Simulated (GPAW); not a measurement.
# A GW run on CsI (Pm-3m) in GPAW, with inputs changed

Aim: change inputs of a GW run on CsI (Pm-3m) and see what moves.

Calculated with GPAW 26.7.0; LDA and many-body steps on it, plane waves.

## (1) Set-up

It takes space group Pm-3m (No. 221, cubic). The conventional cell has a = 4.567 Å, b = 4.567 Å, c = 4.567 Å, α = 90.00°, β = 90.00°, γ = 90.00°. Nearest to Cs lie 8 I at 3.95 Å. Nearest to I lie 8 Cs at 3.95 Å. Farther neighbours and most contacts between anions are not listed.

As a file:

```cif
data_structure
_symmetry_space_group_name_H-M 'P 1'
_symmetry_Int_Tables_number 1
_cell_length_a 4.5667
_cell_length_b 4.5667
_cell_length_c 4.5667
_cell_angle_alpha 90.000
_cell_angle_beta 90.000
_cell_angle_gamma 90.000
_cell_volume 95.24
loop_
_atom_site_label
_atom_site_type_symbol
_atom_site_fract_x
_atom_site_fract_y
_atom_site_fract_z
_atom_site_occupancy
Cs1 Cs 0.00000 0.00000 0.00000 1
I2 I 0.50000 0.50000 0.50000 1
```

The cell and positions come from the Crystallography Open Database and are kept as given unless a step says otherwise. Spin-orbit coupling is left out unless a step names it.

## (2) Base

This step: GPAW 26.7.0; G0W0 on LDA, plane waves, PAW.

Now the one-shot GW correction: screening in the RPA, then the self-energy of the levels asked for.

File run.py:

```python
import json
import numpy as np
from gpaw.mpi import world
from gpaw.response.g0w0 import G0W0

gw = G0W0('full.gpw',
    filename='gw',
    kpts=[0, 7],
    bands=(6, 10),
    ecut=105,
    nbands=232,
    integrate_gamma='WS',
    ppa=True)
gw.calculate()
res = {mode: {k: v for k, v in r.items() if k != 'sigma_eskwn'}
       for mode, r in gw.all_results.items()}

if world.rank == 0:
    with open('result.json', 'w') as f:
        json.dump(res, f, default=lambda x: x.tolist())
```

Launch:

```console
$ mpirun -n 8 gpaw python run.py
```

Numbers of over 12 decimals in the logs are rounded to 6 here.

The log of the run:

```text
Using integrator: PointIntegrator
FrequencyGridDescriptor(from 0.000+0.000j to 0.000+27.211j eV, 2 points)
Nonperiodic BCs:  [False False False]
Using integrator: PointIntegrator
FrequencyGridDescriptor(from 0.000+0.000j to 0.000+27.211j eV, 2 points)
Nonperiodic BCs:  [False False False]
  ___  _ _ _
 |   || | | |
 | | || | | |
 |__ ||_____|
 |___|

BZ k-points: Symmetries present (total): 48

  [... matrices ...]
64 k-points: 4 x 4 x 4 Monkhorst-Pack grid + [1/8,1/8,1/8]
10 k-points in the irreducible part of the Brillouin zone
       k-points in crystal coordinates                weights
   0:     0.00000000    0.00000000    0.00000000          1/64
   1:     0.25000000    0.00000000    0.00000000          6/64
   2:     0.25000000    0.25000000    0.00000000         12/64
   3:     0.25000000    0.25000000    0.25000000          8/64
   4:     0.50000000    0.00000000    0.00000000          3/64
   5:     0.50000000    0.25000000    0.00000000         12/64
   6:     0.50000000    0.25000000    0.25000000         12/64
   7:     0.50000000    0.50000000    0.00000000          3/64
   8:     0.50000000    0.50000000    0.25000000          6/64
   9:     0.50000000    0.50000000    0.50000000          1/64

Distributing spins, k-points and bands (1 x 2 x 4) over 8 processes
Number of blocks: 1

Quasi particle states:
k-points (IBZ indices): [0, 7]
Band range: (6, 10)
  [... matrices ...]
Computational parameters:
Plane wave cut-off: 105 eV
Number of bands: 232
Coulomb cutoff: None
Broadening: 0.1 eV

fxc modes: GW
Kernel: RPA
Using Godby-Needs plasmon-pole approximation:
  Fitting energy: i*E0, E0 = 1.000 Hartree
Summing all q:

Calculating screened Coulomb potential
No Coulomb truncation
FrequencyGridDescriptor(from 0.000+0.000j to 0.000+27.211j eV, 2 points)
Removing empty qpoint cache files...

Calculating chi0 body with:
    Ground state adapter containing:
    Number of spins: 1
    Number of kpoints: 64
    Number of irreducible kpoints: 10
    Number of completely occupied states: 8
    Number of partially occupied states: 8
    Occupied states memory: 1.6875 M / cpu

    Linear response parametrization:
    q_c: [0.0, 0.0, 0.0]
    Number of frequency points: 2
    Planewave cutoff: 105.0
    Number of bands: 232
    Number of planewaves: 251
    Broadening (eta): 1e-06
    comm.size: 8
    kncomm.size: 8
    blockcomm.size: 1

    Memory estimate of potentially large arrays:
        chi0_wGG: 1.922638 M / cpu
Integrating chi0 body.

Symmetries of q_c:
    Direct symmetries (Uq -> q): 48
    Indirect symmetries (TUq -> q): 0
In total 48 allowed symmetries.

  [... matrices ...]
10 groups of equivalent kpoints. 84.375% reduction.

Integral kind: response function
Integrating chi0 head and wings.

Symmetries of q_c:
    Direct symmetries (Uq -> q): 48
    Indirect symmetries (TUq -> q): 0
In total 48 allowed symmetries.

  [... matrices ...]
10 groups of equivalent kpoints. 84.375% reduction.

Integral kind: response function wings

Calculating chi0 body with:
    Ground state adapter containing:
    Number of spins: 1
    Number of kpoints: 64
    Number of irreducible kpoints: 10
    Number of completely occupied states: 8
    Number of partially occupied states: 8
    Occupied states memory: 1.6875 M / cpu

    Linear response parametrization:
[... the further q-points ...]

Results:
f:      Occupation numbers
eps:     KS-eigenvalues [eV]
vxc:     KS vxc [eV]
exx:     Exact exchange [eV]
sigma:   Self-energies [eV]
dsigma:  Self-energy derivatives
Z:       Renormalization factors
qp:      QP-energies [eV]

k-point 0 (0): (0.000, 0.000, 0.000)                GW
band       f     eps     vxc     exx   sigma  dsigma       Z      qp
                                                                   GW
   6   1.000   2.219 -14.524 -17.282   1.399  -0.235   0.810   1.119
   7   1.000   2.219 -14.524 -17.282   1.399  -0.235   0.810   1.119
   8   0.000   5.842  -9.478  -5.165  -3.161  -0.175   0.851   6.823
   9   0.000   6.292  -7.973  -3.794  -3.196  -0.180   0.847   7.125

k-point 1 (7): (0.500, 0.500, 0.000)                GW
band       f     eps     vxc     exx   sigma  dsigma       Z      qp
                                                                   GW
   6   1.000   1.434 -13.751 -16.819   1.578  -0.264   0.791   0.255
   7   1.000   2.310 -14.517 -17.257   1.386  -0.235   0.810   1.213
   8   0.000   6.310  -8.276  -4.037  -3.216  -0.179   0.848   7.178
   9   0.000   7.043  -9.121  -4.747  -3.228  -0.180   0.847   8.013
```

It took 49 s on 8 MPI ranks of Intel Xeon 6975P-C (Granite Rapids), shared host; peak memory 3 GiB; 6.5 min of CPU time.

Numbers from this step:

```yaml
g0w0_gap_on_the_points_computed: 5.610 eV
least_direct_g0w0_gap_on_the_computed_points: 5.704 eV
z_at_the_valence_top: 0.8098
z_at_the_conduction_bottom: 0.8513
starting_gap_on_the_mesh: 3.533 eV
k_of_the_valence_top: 0.5, 0.5, 0
k_of_the_conduction_bottom: 0, 0, 0
```

The gap on the mesh goes from 3.53 eV to 5.61 eV, a correction of +2.08 eV.

## (3) Fit frequency of the plasmon pole

Edit run.py of step 2 so:

```diff
@@ -9,6 +9,7 @@
     bands=(6, 10),
-    ecut=105,
-    nbands=232,
+    ecut=140,
+    nbands=358,
     integrate_gamma='WS',
-    ppa=True)
+    ppa=True,
+    E0=15.0)
 gw.calculate()
```

Launch:

```console
$ mpirun -n 8 gpaw python run.py
```

The log of the run:

```text
Using integrator: PointIntegrator
FrequencyGridDescriptor(from 0.000+0.000j to 0.000+15.000j eV, 2 points)
Nonperiodic BCs:  [False False False]
Using integrator: PointIntegrator
FrequencyGridDescriptor(from 0.000+0.000j to 0.000+15.000j eV, 2 points)
Nonperiodic BCs:  [False False False]
  ___  _ _ _
 |   || | | |
 | | || | | |
 |__ ||_____|
 |___|

BZ k-points: Symmetries present (total): 48

  [... matrices ...]
64 k-points: 4 x 4 x 4 Monkhorst-Pack grid + [1/8,1/8,1/8]
10 k-points in the irreducible part of the Brillouin zone
       k-points in crystal coordinates                weights
   0:     0.00000000    0.00000000    0.00000000          1/64
   1:     0.25000000    0.00000000    0.00000000          6/64
   2:     0.25000000    0.25000000    0.00000000         12/64
[...]
8:     0.50000000    0.50000000    0.25000000          6/64
   9:     0.50000000    0.50000000    0.50000000          1/64

Distributing spins, k-points and bands (1 x 2 x 4) over 8 processes
Number of blocks: 1

Quasi particle states:
k-points (IBZ indices): [0, 7]
Band range: (6, 10)
  [... matrices ...]
Computational parameters:
Plane wave cut-off: 140 eV
Number of bands: 358
Coulomb cutoff: None
Broadening: 0.1 eV

fxc modes: GW
Kernel: RPA
Using Godby-Needs plasmon-pole approximation:
  Fitting energy: i*E0, E0 = 0.551 Hartree
Summing all q:

Calculating screened Coulomb potential
No Coulomb truncation
FrequencyGridDescriptor(from 0.000+0.000j to 0.000+15.000j eV, 2 points)
Removing empty qpoint cache files...

Calculating chi0 body with:
    Ground state adapter containing:
    Number of spins: 1
    Number of kpoints: 64
    Number of irreducible kpoints: 10
    Number of completely occupied states: 8
    Number of partially occupied states: 8
[...]
Number of frequency points: 2
    Planewave cutoff: 140.0
    Number of bands: 358
    Number of planewaves: 365
    Broadening (eta): 1e-06
    comm.size: 8
    kncomm.size: 8
    blockcomm.size: 1

    Memory estimate of potentially large arrays:
        chi0_wGG: 4.065704 M / cpu
Integrating chi0 body.

Symmetries of q_c:
    Direct symmetries (Uq -> q): 48
    Indirect symmetries (TUq -> q): 0
In total 48 allowed symmetries.

  [... matrices ...]
10 groups of equivalent kpoints. 84.375% reduction.

Integral kind: response function
Integrating chi0 head and wings.

Symmetries of q_c:
    Direct symmetries (Uq -> q): 48
    Indirect symmetries (TUq -> q): 0
In total 48 allowed symmetries.

  [... matrices ...]
10 groups of equivalent kpoints. 84.375% reduction.

Integral kind: response function wings

Calculating chi0 body with:
    Ground state adapter containing:
    Number of spins: 1
    Number of kpoints: 64
    Number of irreducible kpoints: 10
    Number of completely occupied states: 8
    Number of partially occupied states: 8
    Occupied states memory: 1.6875 M / cpu

    Linear response parametrization:
[... the further q-points ...]

Results:
f:      Occupation numbers
eps:     KS-eigenvalues [eV]
vxc:     KS vxc [eV]
exx:     Exact exchange [eV]
sigma:   Self-energies [eV]
dsigma:  Self-energy derivatives
Z:       Renormalization factors
qp:      QP-energies [eV]

k-point 0 (0): (0.000, 0.000, 0.000)                GW
band       f     eps     vxc     exx   sigma  dsigma       Z      qp
                                                                   GW
   6   1.000   2.219 -14.524 -17.282   1.371  -0.250   0.800   1.109
   7   1.000   2.219 -14.524 -17.282   1.371  -0.250   0.800   1.109
   8   0.000   5.842  -9.478  -5.165  -3.140  -0.188   0.842   6.829
[...]
k-point 1 (7): (0.500, 0.500, 0.000)                GW
band       f     eps     vxc     exx   sigma  dsigma       Z      qp
                                                                   GW
[...]
8   0.000   6.310  -8.276  -4.037  -3.179  -0.192   0.839   7.200
   9   0.000   7.043  -9.121  -4.747  -3.202  -0.194   0.837   8.024
```

Run time: 2.4 min. Hardware: 8 MPI ranks; peak memory 3 GiB; 19 min of CPU time.

This step gave:

| Property | Result |
| --- | --- |
| G0W0 gap on the points computed | 5.624 eV |
| least direct G0W0 gap on the computed points | 5.720 eV |
| Z at the valence top | 0.8000 |
| Z at the conduction bottom | 0.8415 |
| starting gap on the mesh | 3.533 eV |
| k of the valence top | 0.5, 0.5, 0 |
| k of the conduction bottom | 0, 0, 0 |

Against G0W0 in GPAW (4×4×4 mesh, 232 bands, screening to 105 eV, Godby-Needs plasmon pole), the gap moves by +0.015 eV.

## (4) No empty band in the sums

Edit run.py of step 3 so:

```diff
@@ -10,6 +10,5 @@
     ecut=140,
-    nbands=358,
+    nbands=8,
     integrate_gamma='WS',
-    ppa=True,
-    E0=15.0)
+    ppa=True)
 gw.calculate()
```

Launch:

```console
$ mpirun -n 8 gpaw python run.py
```

The log of the run:

```text
Using integrator: PointIntegrator
FrequencyGridDescriptor(from 0.000+0.000j to 0.000+27.211j eV, 2 points)
Nonperiodic BCs:  [False False False]
Using integrator: PointIntegrator
FrequencyGridDescriptor(from 0.000+0.000j to 0.000+27.211j eV, 2 points)
Nonperiodic BCs:  [False False False]
  ___  _ _ _
 |   || | | |
 | | || | | |
 |__ ||_____|
 |___|

BZ k-points: Symmetries present (total): 48

  [... matrices ...]
64 k-points: 4 x 4 x 4 Monkhorst-Pack grid + [1/8,1/8,1/8]
10 k-points in the irreducible part of the Brillouin zone
       k-points in crystal coordinates                weights
   0:     0.00000000    0.00000000    0.00000000          1/64
   1:     0.25000000    0.00000000    0.00000000          6/64
   2:     0.25000000    0.25000000    0.00000000         12/64
[...]
8:     0.50000000    0.50000000    0.25000000          6/64
   9:     0.50000000    0.50000000    0.50000000          1/64

Distributing spins, k-points and bands (1 x 2 x 4) over 8 processes
Number of blocks: 1

Quasi particle states:
k-points (IBZ indices): [0, 7]
Band range: (6, 10)
  [... matrices ...]
Computational parameters:
Plane wave cut-off: 140 eV
Number of bands: 8
Coulomb cutoff: None
Broadening: 0.1 eV

fxc modes: GW
Kernel: RPA
Using Godby-Needs plasmon-pole approximation:
  Fitting energy: i*E0, E0 = 1.000 Hartree
Summing all q:

Calculating screened Coulomb potential
No Coulomb truncation
FrequencyGridDescriptor(from 0.000+0.000j to 0.000+27.211j eV, 2 points)
Removing empty qpoint cache files...

Calculating chi0 body with:
    Ground state adapter containing:
    Number of spins: 1
    Number of kpoints: 64
    Number of irreducible kpoints: 10
    Number of completely occupied states: 8
    Number of partially occupied states: 8
[...]
Number of frequency points: 2
    Planewave cutoff: 140.0
    Number of bands: 8
    Number of planewaves: 365
    Broadening (eta): 1e-06
    comm.size: 8
    kncomm.size: 8
    blockcomm.size: 1

    Memory estimate of potentially large arrays:
        chi0_wGG: 4.065704 M / cpu
Integrating chi0 body.

Symmetries of q_c:
    Direct symmetries (Uq -> q): 48
    Indirect symmetries (TUq -> q): 0
In total 48 allowed symmetries.

  [... matrices ...]
10 groups of equivalent kpoints. 84.375% reduction.

Integral kind: response function
Integrating chi0 head and wings.

Symmetries of q_c:
    Direct symmetries (Uq -> q): 48
    Indirect symmetries (TUq -> q): 0
In total 48 allowed symmetries.

  [... matrices ...]
10 groups of equivalent kpoints. 84.375% reduction.

Integral kind: response function wings

Calculating chi0 body with:
    Ground state adapter containing:
    Number of spins: 1
    Number of kpoints: 64
    Number of irreducible kpoints: 10
    Number of completely occupied states: 8
    Number of partially occupied states: 8
    Occupied states memory: 1.6875 M / cpu

    Linear response parametrization:
[... the further q-points ...]

Results:
f:      Occupation numbers
eps:     KS-eigenvalues [eV]
vxc:     KS vxc [eV]
exx:     Exact exchange [eV]
sigma:   Self-energies [eV]
dsigma:  Self-energy derivatives
Z:       Renormalization factors
qp:      QP-energies [eV]

k-point 0 (0): (0.000, 0.000, 0.000)                GW
band       f     eps     vxc     exx   sigma  dsigma       Z      qp
                                                                   GW
   6   1.000   2.219 -14.524 -17.282     nan     nan     nan     nan
   7   1.000   2.219 -14.524 -17.282     nan     nan     nan     nan
   8   0.000   5.842  -9.478  -5.165     nan     nan     nan     nan
[...]
k-point 1 (7): (0.500, 0.500, 0.000)                GW
band       f     eps     vxc     exx   sigma  dsigma       Z      qp
                                                                   GW
[...]
8   0.000   6.310  -8.276  -4.037     nan     nan     nan     nan
   9   0.000   7.043  -9.121  -4.747     nan     nan     nan     nan
```

Elapsed: 21 s, on 8 MPI ranks; peak memory 2.4 GiB; 2.8 min of CPU time.

The run ended normally, though the input holds a fault or crude settings.

The fault put into this input: no empty band in the sums.

## (5) Side by side

Times are wall times on 8 MPI ranks of Intel Xeon 6975P-C (Granite Rapids), shared host, good to a factor of about two.

```tsv
run	mesh	bands	screening cutoff (eV)	DFT gap (eV)	gap on the mesh (eV)	direct (eV)	time
base	4×4×4	232	105	3.533	5.610	5.704	49 s
fit frequency of the plasmon pole	4×4×4	358	140	3.533	5.624	5.720	2.4 min
```

## (6) Summary of results

```json
{
  "base": "5.610 eV",
  "fit frequency of the plasmon pole": "5.624 eV",
  "known limits": "not at the basis limit; no spin-orbit coupling"
}
```

In words: Fit frequency of the plasmon pole: +0.015 eV against base (keys changed: ecut_chi, nbands and E0; the shift is their joint effect). Bands and cutoff are finite, so the gap is not at the basis limit. The miss can reach some tenths of an eV and take either sign; the mesh is an error of its own. These stock PAW sets were not made for GW; the filled d or f shell of I lies in the frozen core, which bears on start and correction. In the G0W0 runs levels were corrected at 2 k points alone, so a gap called «on the mesh» is the least over those, and an edge elsewhere would be missed. The many-body steps are scalar-relativistic: spin-orbit coupling is not in them.

[Paths, hosts, dates, memory and timing lines, banners, echoed tables and standing remarks are left out of the program output.]

[Logs are printed without paths, hosts, clocks, repeated set-up lines and the standing remarks that a program may print on its own settings, such as how far it seeks lower states.]

[Runs of the session that timed out or met a known fault of the program may be left out.]

[Hosts, paths, dates, database ids (printed as entryN), source tags and the programs' standing remarks are cut or masked in the printed files.]
